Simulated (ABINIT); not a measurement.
**Quasiparticle gap of Ag3SI (Pm-3m) in ABINIT**

Wanted: ground state, empty states, screening and self-energy for Ag3SI (Pm-3m).

Program: ABINIT 10.8.3. Level of theory: PBEsol and many-body steps on it, plane waves. Results are calculated unless marked as measured.

### Step 1. The structure

The structure is cubic, space group Pm-3m (No. 221). Conventional cell: a = 4.890 Å, b = 4.890 Å, c = 4.890 Å, α = 90.00°, β = 90.00°, γ = 90.00°. Nearest to Ag lie 2 S at 2.45 Å and 4 I at 3.46 Å and 8 Ag at 3.46 Å. S has 6 Ag at 2.45 Å nearest. Nearest to I lie 12 Ag at 3.46 Å. Farther neighbours and most contacts between anions are not listed.

The cell and positions come from the Crystallography Open Database and are kept as given unless a step says otherwise.

### Step 2. Ground state

This step: ABINIT 10.8.3; DFT, PBEsol with spin-orbit coupling, plane waves, norm-conserving pseudopotentials.

The ground-state density comes first.

Contents of run.abi:

```
acell 3*1.0 Angstrom
rprim 
  4.890000000000 0.000000000000 0.000000000000
  0.000000000000 4.890000000000 0.000000000000
  0.000000000000 0.000000000000 4.890000000000
ntypat 3
znucl 47 16 53
natom 5
typat 1 1 1 2 3
xred 
  0.500000000000 0.500000000000 0.000000000000
  0.000000000000 0.500000000000 0.500000000000
  0.500000000000 0.000000000000 0.500000000000
  0.500000000000 0.500000000000 0.500000000000
  0.000000000000 0.000000000000 0.000000000000
pp_dirpath "pseudos"
pseudos "Ag.upf, S.upf, I.upf"
ecut 37
nspinor 2
ngkpt 4 4 4
nshiftk 1
shiftk 0 0 0
kptopt 1
chksymbreak 0
nband 82
occopt 1
tolvrs 1e-10
nstep 60
prtwf 0
optforces 0
optstress 0
indata_prefix "in"
outdata_prefix "out"
tmpdata_prefix "tmp"
```

On the command line:

```bash
$ OMP_NUM_THREADS=1 mpirun -n 4 abinit run.abi > log
```

Numbers of over 12 decimals in the logs are rounded to 6 here.

The program printed:

```text
.Version 10.8.3 of ABINIT. v10.8.2 released Aug 2026.

 Symmetries : space group Pm -3 m (#221); Bravais cP (primitive cubic)
================================================================================
 Values of the parameters that define the memory need of the present run
     intxc =       0    ionmov =       0      iscf =       7    lmnmax =      18
     lnmax =      18     mgfft =      54  mpssoang =       5    mqgrid =    3001
     natom =       5  nloc_mem =       1    nspden =       1   nspinor =       2
    nsppol =       1      nsym =      48    n1xccc =    2501    ntypat =       3
    occopt =       1   xclevel =       2
-    mband =          82        mffmem =           1         mkmem =           3
       mpw =        8496          nfft =      157464          nkpt =          10
================================================================================
  Rough estimation (10% accuracy) of disk space for files :
================================================================================

--------------------------------------------------------------------------------
------------- Echo of variables that govern the present computation ------------
--------------------------------------------------------------------------------
 -outvars: echo values of preprocessed input variables --------
            acell      1.8897261259E+00  1.8897261259E+00  1.8897261259E+00 Bohr

      chksymbreak           0
             ecut      3.70000000E+01 Hartree
-          fftalg         312

              ixc     -116133
              kpt      0.00000000E+00  0.00000000E+00  0.00000000E+00
                       2.50000000E-01  0.00000000E+00  0.00000000E+00
                       5.00000000E-01  0.00000000E+00  0.00000000E+00
                       2.50000000E-01  2.50000000E-01  0.00000000E+00
                       5.00000000E-01  2.50000000E-01  0.00000000E+00
                       5.00000000E-01  5.00000000E-01  0.00000000E+00
                       2.50000000E-01  2.50000000E-01  2.50000000E-01
                       5.00000000E-01  2.50000000E-01  2.50000000E-01
                       5.00000000E-01  5.00000000E-01  2.50000000E-01
                       5.00000000E-01  5.00000000E-01  5.00000000E-01
         kptrlatt        4    0    0      0    4    0      0    0    4
          kptrlen      3.69630430E+01
P           mkmem           3
            natom           5
            nband          82
            ngfft          54      54      54
             nkpt          10
          nspinor           2
            nstep          60
             nsym          48
           ntypat           3
              occ      1.000000  1.000000  1.000000  1.000000  1.000000  1.000000
                       1.000000  1.000000  1.000000  1.000000  1.000000  1.000000
                       1.000000  1.000000  1.000000  1.000000  1.000000  1.000000
                       1.000000  1.000000  1.000000  1.000000  1.000000  1.000000
                       1.000000  1.000000  1.000000  1.000000  1.000000  1.000000
                       1.000000  1.000000  1.000000  1.000000  1.000000  1.000000
                       1.000000  1.000000  1.000000  1.000000  1.000000  1.000000
                       1.000000  1.000000  1.000000  1.000000  1.000000  1.000000
                       1.000000  1.000000  1.000000  1.000000  1.000000  1.000000
                       1.000000  1.000000  1.000000  1.000000  1.000000  1.000000
                       1.000000  1.000000  1.000000  1.000000  1.000000  1.000000
                       1.000000  1.000000  1.000000  1.000000  0.000000  0.000000
                       0.000000  0.000000  0.000000  0.000000  0.000000  0.000000
                       0.000000  0.000000  0.000000  0.000000
        optforces           0
        optstress           0
            prtwf           0
            rprim      4.8900000000E+00  0.0000000000E+00  0.0000000000E+00
                       0.0000000000E+00  4.8900000000E+00  0.0000000000E+00
[...]
spgroup         221

           tolvrs      1.00000000E-10

             xred      5.0000000000E-01  5.0000000000E-01  0.0000000000E+00
[...]
znucl       47.00000   16.00000   53.00000

================================================================================

 chkinp: Checking input parameters for consistency.

================================================================================
== DATASET  1 ==================================================================
-   mpi_nproc: 4, omp_nthreads: 1 (-1 if OMP is not activated)

--- !DatasetInfo
iteration_state: {dtset: 1, }
dimensions: {natom: 5, nkpt: 10, mband: 82, nsppol: 1, nspinor: 2, nspden: 1, mpw: 8496, }
cutoff_energies: {ecut:  37.0, pawecutdg:  -1.0, }
electrons: {nelect:   7.00000000E+01, charge:   0.00000000E+00, occopt:   1.00000000E+00, tsmear:   1.00000000E-02, }

 Real(R)+Recip(G) space primitive vectors, cartesian coordinates (Bohr,Bohr^-1):
 R(1)=  9.2407608  0.0000000  0.0000000  G(1)=  0.1082162  0.0000000  0.0000000
 R(2)=  0.0000000  9.2407608  0.0000000  G(2)=  0.0000000  0.1082162  0.0000000
 R(3)=  0.0000000  0.0000000  9.2407608  G(3)=  0.0000000  0.0000000  0.1082162
 Unit cell volume ucvol=  7.8908389E+02 bohr^3
 Angles (23,13,12)=  9.00000000E+01  9.00000000E+01  9.00000000E+01 degrees

[...]
nprojso     4     4     0
  pspatm : epsatm=   18.13292851
         --- l  ekb(1:nproj) -->
[...]
1    4.049696    0.759630    0.008283    0.000022
             2    4.195355    0.725136    0.003540    0.000041
  spin-orbit 1   -0.423511    0.212177    0.050604   -0.000498
  spin-orbit 2    0.305102   -0.042863    0.013963   -0.001077
 pspatm: atomic psp has been read  and splines computed

   7.68821920E+03                                ecore*ucvol(ha*bohr**3)
--------------------------------------------------------------------------------

_setup2: Arith. and geom. avg. npw (full set) are    8474.891    8474.874

================================================================================

--- !BeginCycle
iteration_state: {dtset: 1, }
solver: {iscf: 7, nstep: 60, nline: 4, wfoptalg: 0, }
tolerances: {tolvrs: 1.00E-10, }

     iter   Etot(hartree)      deltaE(h)  residm     vres2
 ETOT  1  -485.84563889489    -4.858E+02 1.641E-01 4.922E+03
 ETOT  2  -486.94890239675    -1.103E+00 6.679E-02 8.545E+03
 ETOT  3  -488.47054955685    -1.522E+00 1.633E-02 9.643E+02
 ETOT  4  -488.56961234162    -9.906E-02 1.140E-02 3.418E+02
 ETOT  5  -488.61595798456    -4.635E-02 3.410E-03 5.481E+01
 ETOT  6  -488.62426881723    -8.311E-03 5.674E-03 1.435E+00
 ETOT  7  -488.62441343556    -1.446E-04 7.364E-04 6.506E-01
 ETOT  8  -488.62447957370    -6.614E-05 6.036E-04 2.404E-01
 ETOT  9  -488.62452062796    -4.105E-05 7.929E-05 9.674E-05
 ETOT 10  -488.62452067295    -4.500E-08 1.082E-04 1.337E-05
 ETOT 11  -488.62452067511    -2.158E-09 3.476E-05 6.154E-07
 ETOT 12  -488.62452067510     1.478E-11 5.058E-05 6.597E-08
 ETOT 13  -488.62452067518    -8.538E-11 1.611E-05 3.030E-10
 ETOT 14  -488.62452067516     1.728E-11 4.754E-05 3.915E-12

 At SCF step   14       vres2   =  3.92E-12 < tolvrs=  1.00E-10 =>converged.

--- !ResultsGS
iteration_state: {dtset: 1, }
comment   : Summary of ground state results
lattice_vectors:
- [  9.2407608,   0.0000000,   0.0000000, ]
- [  0.0000000,   9.2407608,   0.0000000, ]
- [  0.0000000,   0.0000000,   9.2407608, ]
lattice_lengths: [   9.24076,    9.24076,    9.24076, ]
lattice_angles: [ 90.000,  90.000,  90.000, ] # degrees, (23, 13, 12)
lattice_volume:   7.8908389E+02
convergence: {deltae:  1.728E-11, res2:  3.915E-12, residm:  4.754E-05, diffor:  0.000E+00, }
etotal    :  -4.88624521E+02
entropy   :   0.00000000E+00
fermie    :   2.18357014E-01
cartesian_stress_tensor: null
pressure_GPa: null
xred      :
- [  5.0000E-01,   5.0000E-01,   0.0000E+00, Ag]
- [  0.0000E+00,   5.0000E-01,   5.0000E-01, Ag]
- [  5.0000E-01,   0.0000E+00,   5.0000E-01, Ag]
- [  5.0000E-01,   5.0000E-01,   5.0000E-01,  S]
- [  0.0000E+00,   0.0000E+00,   0.0000E+00,  I]
cartesian_forces: null
force_length_stats: {min: null, max: null, mean: null, }

 Integrated electronic density in atomic spheres:
 ------------------------------------------------
 Atom  Sphere_radius  Integrated_density
[...]
================================================================================

 ----iterations are completed or convergence reached----

 Mean square residual over all n,k,spin=   94.704E-09; max=  47.538E-06
 reduced coordinates (array xred) for    5 atoms
       0.500000000000      0.500000000000      0.000000000000
       0.000000000000      0.500000000000      0.500000000000
       0.500000000000      0.000000000000      0.500000000000
       0.500000000000      0.500000000000      0.500000000000
       0.000000000000      0.000000000000      0.000000000000
 rms dE/dt=  0.0000E+00; max dE/dt=  0.0000E+00; dE/dt below (all hartree)
    1       0.000000000000      0.000000000000      0.000000000000
    2       0.000000000000      0.000000000000      0.000000000000
    3       0.000000000000      0.000000000000      0.000000000000
    4       0.000000000000      0.000000000000      0.000000000000
    5       0.000000000000      0.000000000000      0.000000000000

 cartesian coordinates (angstrom) at end:
    1      2.445000     2.445000     0.000000
    2      0.000000     2.445000     2.445000
    3      2.445000     0.000000     2.445000
    4      2.445000     2.445000     2.445000
    5      0.000000     0.000000     0.000000
 length scales=  1.889726125908  1.889726125908  1.889726125908 bohr
              =  1.000000000000  1.000000000000  1.000000000000 angstroms
 prteigrs : about to open file out_EIG
 Fermi (or HOMO) energy (hartree) =   0.21836   Average Vxc (hartree)=  -0.38949
 Eigenvalues (hartree) for nkpt=  10  k points:
 kpt#   1, nband= 82, wtk=  0.01563, kpt=  0.0000  0.0000  0.0000 (reduced coord)
  -3.12951   -3.12951   -3.12947   -3.12947   -3.12947   -3.12947   -1.92000   -1.92000
  -1.92000   -1.92000   -1.91978   -1.91978   -1.73359   -1.73359   -1.73322   -1.73322
  -1.73322   -1.73322   -1.73068   -1.73068   -1.73068   -1.73068   -1.73065   -1.73065
  -0.29871   -0.29871   -0.23467   -0.23467    0.04937    0.04937    0.04937    0.04937
   0.05187    0.05187    0.06376    0.06376    0.06707    0.06707    0.06707    0.06707
   0.06783    0.06783    0.06783    0.06783    0.07658    0.07658    0.07658    0.07658
   0.09095    0.09095    0.09240    0.09240    0.09240    0.09240    0.09294    0.09294
   0.10911    0.10911    0.10911    0.10911    0.10914    0.10914    0.10975    0.10975
   0.12780    0.12780    0.15928    0.15928    0.15928    0.15928    0.23643    0.23643
   0.28336    0.28336    0.28336    0.28336    0.48621    0.48621    0.48622    0.48626
   0.48833    0.49539
 prteigrs : prtvol=0 or 1, do not print more k-points.

--- !EnergyTerms
iteration_state     : {dtset: 1, }
comment             : Components of total free energy in Hartree
kinetic             :  1.66286865152390E+02
hartree             :  1.58149603073529E+02
xc                  : -7.61472555586140E+01
Ewald energy        : -2.79930285523685E+02
psp_core            :  9.74322154082127E+00
local_psp           : -4.63819630852646E+02
non_local_psp       : -2.90703850695821E+00
total_energy        : -4.88624520675163E+02
total_energy_eV     : -1.32961505613492E+04
band_energy         : -4.83825233177150E+01

== END DATASET(S) ==============================================================
================================================================================

 -outvars: echo values of variables after computation  --------
           etotal     -4.8862452068E+02
            nband          82
             nkpt          10
          spgroup         221
 [... the other variables as echoed above ...]

 Calculation completed.
```

Run time: 7.9 min. Hardware: 4 MPI ranks of Arm Neoverse V1, shared host; peak memory 0.68 GiB; 31 min of CPU time.

Numbers from this step:

```
total energy               : -13296.1506 eV
gap                        : 0.4917 eV
k of the valence top       : 0.5, 0.5, 0
k of the conduction bottom : 0, 0, 0
least direct gap           : 0.7132 eV
```

The gap is indirect, with the least direct gap 0.22 eV higher.

(Part 1 of 3 ends here.)

[Paths, hosts, dates, memory and timing lines, banners, echoed tables and standing remarks are left out of the program output.]

[Logs are printed without paths, hosts, clocks, repeated set-up lines and the standing remarks that a program may print on its own settings, such as how far it seeks lower states.]

[Runs of the session that timed out or met a known fault of the program may be left out.]

[Hosts, paths, dates, database ids (printed as entryN), source tags and the programs' standing remarks are cut or masked in the printed files.]

[G0W0 gaps are taken among the corrected bands and points alone; a level outside them can change the order at an edge.]

[Where the unnamed code stands beside ABINIT at settings called matched, ABINIT's density can come from a denser mesh and the files from another edition; pairs whose starting gaps differed by over 0.03 eV were left out, so agreement reads better than it is.]
